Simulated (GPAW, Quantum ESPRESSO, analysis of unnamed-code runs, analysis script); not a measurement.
# V_Mg in MgH2 (P4_2/mnm): levels and formation energies (GPAW)

At which Fermi levels does V_Mg in MgH2 (P4_2/mnm) change its charge? Model: a cell of 72 host atoms with 1 Mg taken out.

Method: GPAW plane-wave PAW DFT, PBEsol, in GPAW 26.7.0.

## (1) The starting structure

The cell holds 71 atoms: 23 Mg and 48 H. Its edges and angles: a = 8.950 Å, b = 8.950 Å, c = 9.023 Å, α = 90.0°, β = 90.0°, γ = 90.0°. It derives from MgH2 (space group P4_2/mnm). Nearest the centre at fractional (0.500, 0.500, 0.667): H15 at 1.93 Å, H70 at 1.93 Å, H34 at 1.95 Å, H54 at 1.95 Å, H28 at 1.95 Å, H48 at 1.95 Å, Mg62 at 3.01 Å, Mg56 at 3.01 Å.

As a file:

```xyz
71
Lattice="8.9503 0.0000 0.0000 0.0000 8.9503 0.0000 0.0000 0.0000 9.0228" Properties=species:S:1:pos:R:3 pbc="T T T"
Mg    2.2376    2.2376    1.5038
Mg    0.0000    0.0000    0.0000
H     3.1127    3.1127    0.0000
H     3.6000    0.8752    1.5038
H     1.3624    1.3624    0.0000
H     0.8752    3.6000    1.5038
Mg    2.2376    2.2376    4.5114
Mg    0.0000    0.0000    3.0076
H     3.1127    3.1127    3.0076
H     3.6000    0.8752    4.5114
H     1.3624    1.3624    3.0076
H     0.8752    3.6000    4.5114
Mg    2.2376    2.2376    7.5190
Mg    0.0000    0.0000    6.0152
H     3.1127    3.1127    6.0152
H     3.6000    0.8752    7.5190
H     1.3624    1.3624    6.0152
H     0.8752    3.6000    7.5190
Mg    2.2376    6.7128    1.5038
Mg    0.0000    4.4752    0.0000
H     3.1127    7.5879    0.0000
H     3.6000    5.3503    1.5038
H     1.3624    5.8376    0.0000
H     0.8752    8.0752    1.5038
Mg    2.2376    6.7128    4.5114
Mg    0.0000    4.4752    3.0076
H     3.1127    7.5879    3.0076
H     3.6000    5.3503    4.5114
H     1.3624    5.8376    3.0076
H     0.8752    8.0752    4.5114
Mg    2.2376    6.7128    7.5190
Mg    0.0000    4.4752    6.0152
H     3.1127    7.5879    6.0152
H     3.6000    5.3503    7.5190
H     1.3624    5.8376    6.0152
H     0.8752    8.0752    7.5190
Mg    6.7128    2.2376    1.5038
Mg    4.4752    0.0000    0.0000
H     7.5879    3.1127    0.0000
H     8.0752    0.8752    1.5038
H     5.8376    1.3624    0.0000
H     5.3503    3.6000    1.5038
Mg    6.7128    2.2376    4.5114
Mg    4.4752    0.0000    3.0076
H     7.5879    3.1127    3.0076
H     8.0752    0.8752    4.5114
H     5.8376    1.3624    3.0076
H     5.3503    3.6000    4.5114
Mg    6.7128    2.2376    7.5190
Mg    4.4752    0.0000    6.0152
H     7.5879    3.1127    6.0152
H     8.0752    0.8752    7.5190
H     5.8376    1.3624    6.0152
H     5.3503    3.6000    7.5190
Mg    6.7128    6.7128    1.5038
Mg    4.4752    4.4752    0.0000
H     7.5879    7.5879    0.0000
H     8.0752    5.3503    1.5038
H     5.8376    5.8376    0.0000
H     5.3503    8.0752    1.5038
Mg    6.7128    6.7128    4.5114
Mg    4.4752    4.4752    3.0076
H     7.5879    7.5879    3.0076
H     8.0752    5.3503    4.5114
H     5.8376    5.8376    3.0076
H     5.3503    8.0752    4.5114
Mg    6.7128    6.7128    7.5190
H     7.5879    7.5879    6.0152
H     8.0752    5.3503    7.5190
H     5.8376    5.8376    6.0152
H     5.3503    8.0752    7.5190
```

Known beforehand: the electronic dielectric constant, (4.17, 4.17, 4.22) along x, y and z, and the static one, (12.03, 12.03, 8.56) along x, y and z, from a response run on this crystal (DFPT, PBEsol, ph.x of Quantum ESPRESSO) at that run's own cell.

The cell's shortest repeat is 9.0 Å.

## (2) GPAW: the charge states

Each charge needs its own total energy at its own relaxed structure. GPAW starts from the structures that Quantum ESPRESSO relaxed in the same cell. A uniform background keeps charged cells neutral.

Method: GPAW plane-wave PAW DFT, PBEsol. One state in full; the table below says how the others differ.

run.py reads:

```python
import numpy as np
from ase.io import read, write
from ase.parallel import parprint, world
from gpaw import GPAW, PW
from gpaw import setup_paths
from ase.optimize import BFGS

setup_paths.insert(0, '.')
atoms = read('structure.xyz')
calc = GPAW(mode=PW(550),
            xc='PBEsol',
            kpts=[[0.25, 0.25, 0.25]],
            charge=-2,
            occupations={'name': 'fermi-dirac', 'width': 0.001},
            nbands=148,
            convergence={'density': 1e-05, 'forces': 0.001},
            maxiter=150,
            symmetry='off',
            txt='gpaw.txt')
atoms.calc = calc
opt = BFGS(atoms, trajectory='relax.traj', logfile='-')
done = opt.run(fmax=0.02, steps=80)
parprint('Converged:', done)
energy = atoms.get_potential_energy()
forces = atoms.get_forces()
parprint(f'Energy: {energy:.6f} eV, largest force {np.linalg.norm(forces, axis=1).max():.4f} eV/A')
calc.write('gs.gpw')
write('final.xyz', atoms)
for s in range(calc.get_number_of_spins()):
    parprint('Levels (eV), spin', s, calc.get_eigenvalues(kpt=0, spin=s)[-16:].round(3))
field = calc.get_electrostatic_potential()
if world.rank == 0:
    np.save('potential.npy', field)
field = calc.get_pseudo_density()
if world.rank == 0:
    np.save('density.npy', field)
```

structure.xyz reads:

```xyz
71
Lattice="8.950342199237694 0.0 0.0 0.0 8.950342199237692 0.0 0.0 0.0 9.022820340952702" Properties=species:S:1:pos:R:3 pbc="T T T"
Mg       2.22099349       2.22269439       1.50646898
Mg      -0.00056765      -0.00092530      -0.00383178
[... 4 atom lines left out ...]
Mg       2.29652484       2.29929807       4.55127016
[... 5 atom lines left out ...]
Mg       2.30395982       2.30379230       7.48452115
[... 1 atom line left out ...]
H        3.09557672       3.10200862       6.01700829
[... 12 atom lines left out ...]
H        3.54513678       5.42271107       4.35896558
[... 5 atom lines left out ...]
H        3.53221395       5.41472681       7.68148948
[... 13 atom lines left out ...]
H        5.41327352       3.53473100       4.35867935
[... 5 atom lines left out ...]
H        5.40683099       3.52982299       7.68005641
[... 1 atom line left out ...]
Mg       4.47100646       4.47595662      -0.07728007
[... 4 atom lines left out ...]
Mg       6.64357797       6.64562270       4.55235276
Mg       4.47577591       4.47185513       3.09305549
[... 4 atom lines left out ...]
Mg       6.64695228       6.64747925       7.48577070
[... 2 atom lines left out ...]
H        5.84991171       5.84743832       6.01978716
H        5.34768189       8.08859568       7.53528069
```

The run is started by

```
> gpaw-setup -f PBEsol H Mg
> OMP_NUM_THREADS=1 mpirun -n 4 gpaw python run.py > stdout
```

What it wrote:

```text
[shortened: banners, details of potentials and solvers, and blank lines are left out]
Input parameters:
  mode=PW(ecut=550.0),
  charge=-2,
  convergence={'density': 1e-05, 'forces': 0.001},
  kpts=KPoints(kpts=array([[0.25, 0.25, 0.25]])),
  maxiter=150,
  nbands=148,
  occupations=Occupations(name='fermi-dirac', width=0.001),
  symmetry=Symmetry(point_group=False, time_reversal=False),
  xc=XC(name='PBEsol')
      .---------------------Mg
     /|                 H   |
    / | H          H        |
   /  |   Mg  Mg     Mg     |
  /  H|      H          H   Mg
 *   H| H       H  H        |
 |    | MgH        MgH   Mg |
 |    |   Hg         Hg     Mg
 |   H|      H  H       H   |
 |   H|HMg  Mg  H  Mg       |
 |    | H Hg  Mg   H Hg  Mg |
 |    .---H--H---Mg---H-H---.
 |   H      Mg  H          /
 |  /  HMg         Mg    Mg
 | /      H          HH  /
 |/             H       /
Atoms  # Å, Bohr magnetons
|    | symbol |         x |         y |         z |    initial magnetic moments |
|  0 |     Mg |  2.220993 |  2.222694 |  1.506469 | ( 0.0000,  0.0000,  0.0000) |
[...]
Unit cell  # Å
| periodic |        x |        y |        z |  lengths |    angles |
|      yes | 8.950342 | 0.000000 | 0.000000 | 8.950342 | 90.000000 |
|      yes | 0.000000 | 8.950342 | 0.000000 | 8.950342 | 90.000000 |
|      yes | 0.000000 | 0.000000 | 9.022820 | 9.022820 | 90.000000 |
Number of symmetries: 1
|   | kind |            matrix            |
| 0 |  E   |  1, 0, 0,  0, 1, 0,  0, 0, 1 |
BZ-sampling:
  Number of BZ points: 1
  Number of IBZ points: 1
K-points  # in reciprocal-cell coordinates
[...]
|iter:   2| | -222.873251 | -1.09 | -0.95 |      |
|iter:   3| | -211.663674 | -0.14 | -0.98 |      |
|iter:   4| | -211.496824 | -1.18 | -1.66 |      |
[...]
|iter:  10| | -211.523716c| -6.32 | -5.11c|      |
|iter:  11| | -211.523716c| -7.00 | -5.46c|      |
|iter:  12| | -211.523716c| -7.45c| -5.99c|      |
|iter:  13| | -211.523716c| -7.74c| -6.41c|-4.64c|
Converged in 13 steps
[...]
Energy contributions relative to reference atoms: (reference = -125654.494437)
Energy contributions:
  Kinetic:         166.805963
  Coulomb:        -135.898394
  Zero:             -1.107228
  External:          0.000000
  Xc:             -241.324057
  Entropy:          -0.000000
[...]
Free energy:    -211.523716
  Extrapolated:   -211.523716
[...]
Fermi level: 1.631
[...]
| band index |      eig [eV] | occ [0-2] |
|          0 |       -73.535 |     2.000 |
[...]
Gap: 3.455 eV
[...]
Forces  # eV/Ang
|        x |        y |        z |
|  0.00812 |  0.01194 |  0.00908 |  # Mg   0
[...]
SCF iterations
|iter     | |      energy | eigst |  dens |force |
[...]
Converged in 8 steps
[...]
Energy contributions relative to reference atoms: (reference = -125654.494437)
Energy contributions:
  Kinetic:         166.706808
  Coulomb:        -135.827049
  Zero:             -1.107290
  External:          0.000000
  Xc:             -241.296991
  Entropy:          -0.000000
[...]
Free energy:    -211.524522
  Extrapolated:   -211.524522
[...]
Fermi level: 1.631
[...]
| band index |      eig [eV] | occ [0-2] |
|          0 |       -73.535 |     2.000 |
[...]
Gap: 3.451 eV
[...]
Forces  # eV/Ang
|        x |        y |        z |
|  0.00184 |  0.00005 | -0.00401 |  # Mg   0
[key lines of the parts left out:]
dipole moment: (68.004841, 16.707210, -26.634077)  # |e|*Ang
```

Wall time 99 s (4 MPI ranks of Arm Neoverse V1, shared host); peak memory 1.5 GiB.

The runs, on 4 MPI ranks of Arm Neoverse V1, shared host:

| charge | moment held (μB) | k-points | occupations | outcome | force calls | largest force component (eV/Å) | time |
| --- | --- | --- | --- | --- | --- | --- | --- |
| −2 | no spin | one point at (¼, ¼, ¼) | 0.001 eV wide | converged | 3 | 0.017 | 99 s |
| 0 | no spin | one point at (¼, ¼, ¼) | 0.001 eV wide | timeout | 54 | - | 33 min |
| −1 | 1 | one point at (¼, ¼, ¼) | 0.001 eV wide | converged | 3 | 0.0084 | 3.5 min |
| +1 | 1 | one point at (¼, ¼, ¼) | 0.001 eV wide | not converged | - | - | 17 min |
| +1 | 1 | one point at (¼, ¼, ¼) | 0.01 eV wide | timeout | 6 | - | 41 min |
| 0 | 2 | one point at (¼, ¼, ¼) | 0.001 eV wide | timeout | 3 | - | 12 min |

## (3) Corrections and levels

A charged cell interacts with its periodic copies and the background. The energy of a point charge, screened by the host's static dielectric constant, removes the leading part. The potential at far atoms (Gaussian weight of 0.7 Å), less the host's and less the model's, gives a shift, which enters times the charge.

The host is the defect-free supercell at the same k-points; band edges come from the unit cell, dense mesh. Chemical potentials: H (H2 molecule) and Mg (hcp), in the same program.

GPAW, by state, in eV:

```csv
charge,moment (μB),"energy over the host, electrons at the valence top",point-charge term,shift at far sites,its spread,correction
−2,0,8.413,0.838,-0.134,0.120,1.106
−1,1,8.297,0.210,-0.169,0.120,0.379
```

Potentials at atomic sites for charge −2, some of the atoms:

```csv
atom,"distance from the model charge, at the starting site (Å)",potential less the host's (eV),point-charge model (eV)
H70,1.942,1.299,0.655
H34,2.129,1.055,0.383
Mg67,3.405,-0.162,0.045
H33,3.464,-0.226,0.090
H9,3.614,-0.271,-0.067
H64,4.009,-0.351,-0.017
H18,4.017,-0.352,-0.018
Mg50,4.475,-0.412,0.035
H27,4.623,-0.318,-0.148
H42,4.673,0.088,-0.143
H63,5.309,-0.188,-0.187
Mg44,5.390,-0.436,-0.154
Mg55,5.518,-0.381,-0.200
H6,5.835,-0.456,-0.204
Mg2,7.005,-0.368,-0.217
```

Levels between the charges obtained, the lowest state of each, in eV from the valence top:

```csv
level,corrected,uncorrected
(−1/−2),0.843,0.116
```

Limit set by the element alone; other compounds of these elements are not counted. Chemical potentials from the elements' reference states: H 0.00 eV, Mg -0.63 eV. Formation energies (H-rich), with the Fermi level at the valence top and at the conduction bottom (gap 3.52 eV):

| charge | at valence top (eV) | at conduction bottom (eV) | correction included (eV) |
| --- | --- | --- | --- |
| −1 | 6.21 | 2.69 | 0.38 |
| −2 | 7.06 | 0.01 | 1.11 |

Fermi level (eV), lowest formation energy (eV) and a bar:
```
     0.00       6.21 ##############################
     0.32       5.89 ############################
     0.64       5.57 ###########################
     0.96       5.14 #########################
     1.28       4.50 ######################
     1.60       3.86 ###################
     1.92       3.21 ###############
     2.24       2.57 ############
     2.56       1.93 #########
     2.88       1.29 ######
     3.20       0.65 ###
     3.52       0.01
```

Limit set by the element alone; other compounds of these elements are not counted. Chemical potentials from the elements' reference states: Mg 0.00 eV, H -0.31 eV. Formation energy by charge state (Mg-rich; gap 3.52 eV):

```csv
charge,at valence top (eV),at conduction bottom (eV),correction included (eV)
−1,6.84,3.32,0.38
−2,7.68,0.64,1.11
```

| Fermi level (eV) | lowest formation energy (eV) |
| --- | --- |
| 0.00 | 6.84 |
| 0.32 | 6.52 |
| 0.64 | 6.20 |
| 0.96 | 5.76 |
| 1.28 | 5.12 |
| 1.60 | 4.48 |
| 1.92 | 3.84 |
| 2.24 | 3.20 |
| 2.56 | 2.56 |
| 2.88 | 1.92 |
| 3.20 | 1.28 |
| 3.52 | 0.64 |

## (4) Summary of results

| Property | Result |
| --- | --- |
| gap of the host | 3.52 eV |
| formation energy at charge minus 1, Fermi level at the valence top, the exchanged atoms from their elements | 6.84 eV |
| formation energy at charge minus 2, Fermi level at the valence top, the exchanged atoms from their elements | 7.68 eV |

With GPAW, V_Mg has (−1/−2) at 0.84 eV from the valence top, in doubt (see the remarks), in a gap of 3.52 eV (charges −2 to −1 were run). The largest correction, 1.106 eV at charge −2, is 0.838 eV from the point charge and 0.268 eV from the shift. (−1/−2) stands at 0.84 eV corrected and at 0.12 eV uncorrected; the second value is within 0.25 eV of a band edge or past it. The correction assumes a bound carrier. Runs at charge 0 and +1 gave no result, so steps to that charge are missing. The potential shift scatters over the far sites; times the charge that is up to 0.24 eV, a measure of how far the corrections hold. Where the chemical potentials rest on the H2 molecule, as in the limit rich in that element, it is taken at 0 K, with no correction of the binding and no zero-point energy. Limits: one k-point off the zone centre stands for the whole zone; periodic copies of the defect are only 9.0 Å apart; PBEsol makes the gap too small and tends to spread out bound carriers.

[Logs are printed without paths, hosts, clocks, repeated set-up lines and the standing remarks that a program may print on its own settings, such as how far it seeks lower states.]

[Hosts, paths, dates, database ids (printed as entryN), source tags and the programs' standing remarks are cut or masked in the printed files.]

[Where a table of states has a column of steps, it counts the stored structures, which are thinned; the runs took as many ionic steps or more.]

[For some hosts the program warned that the k-mesh of the response run may be too coarse for force constants and the static dielectric constant; such warnings are not shown here.]

[This study's Quantum ESPRESSO runs used version 7.5.]
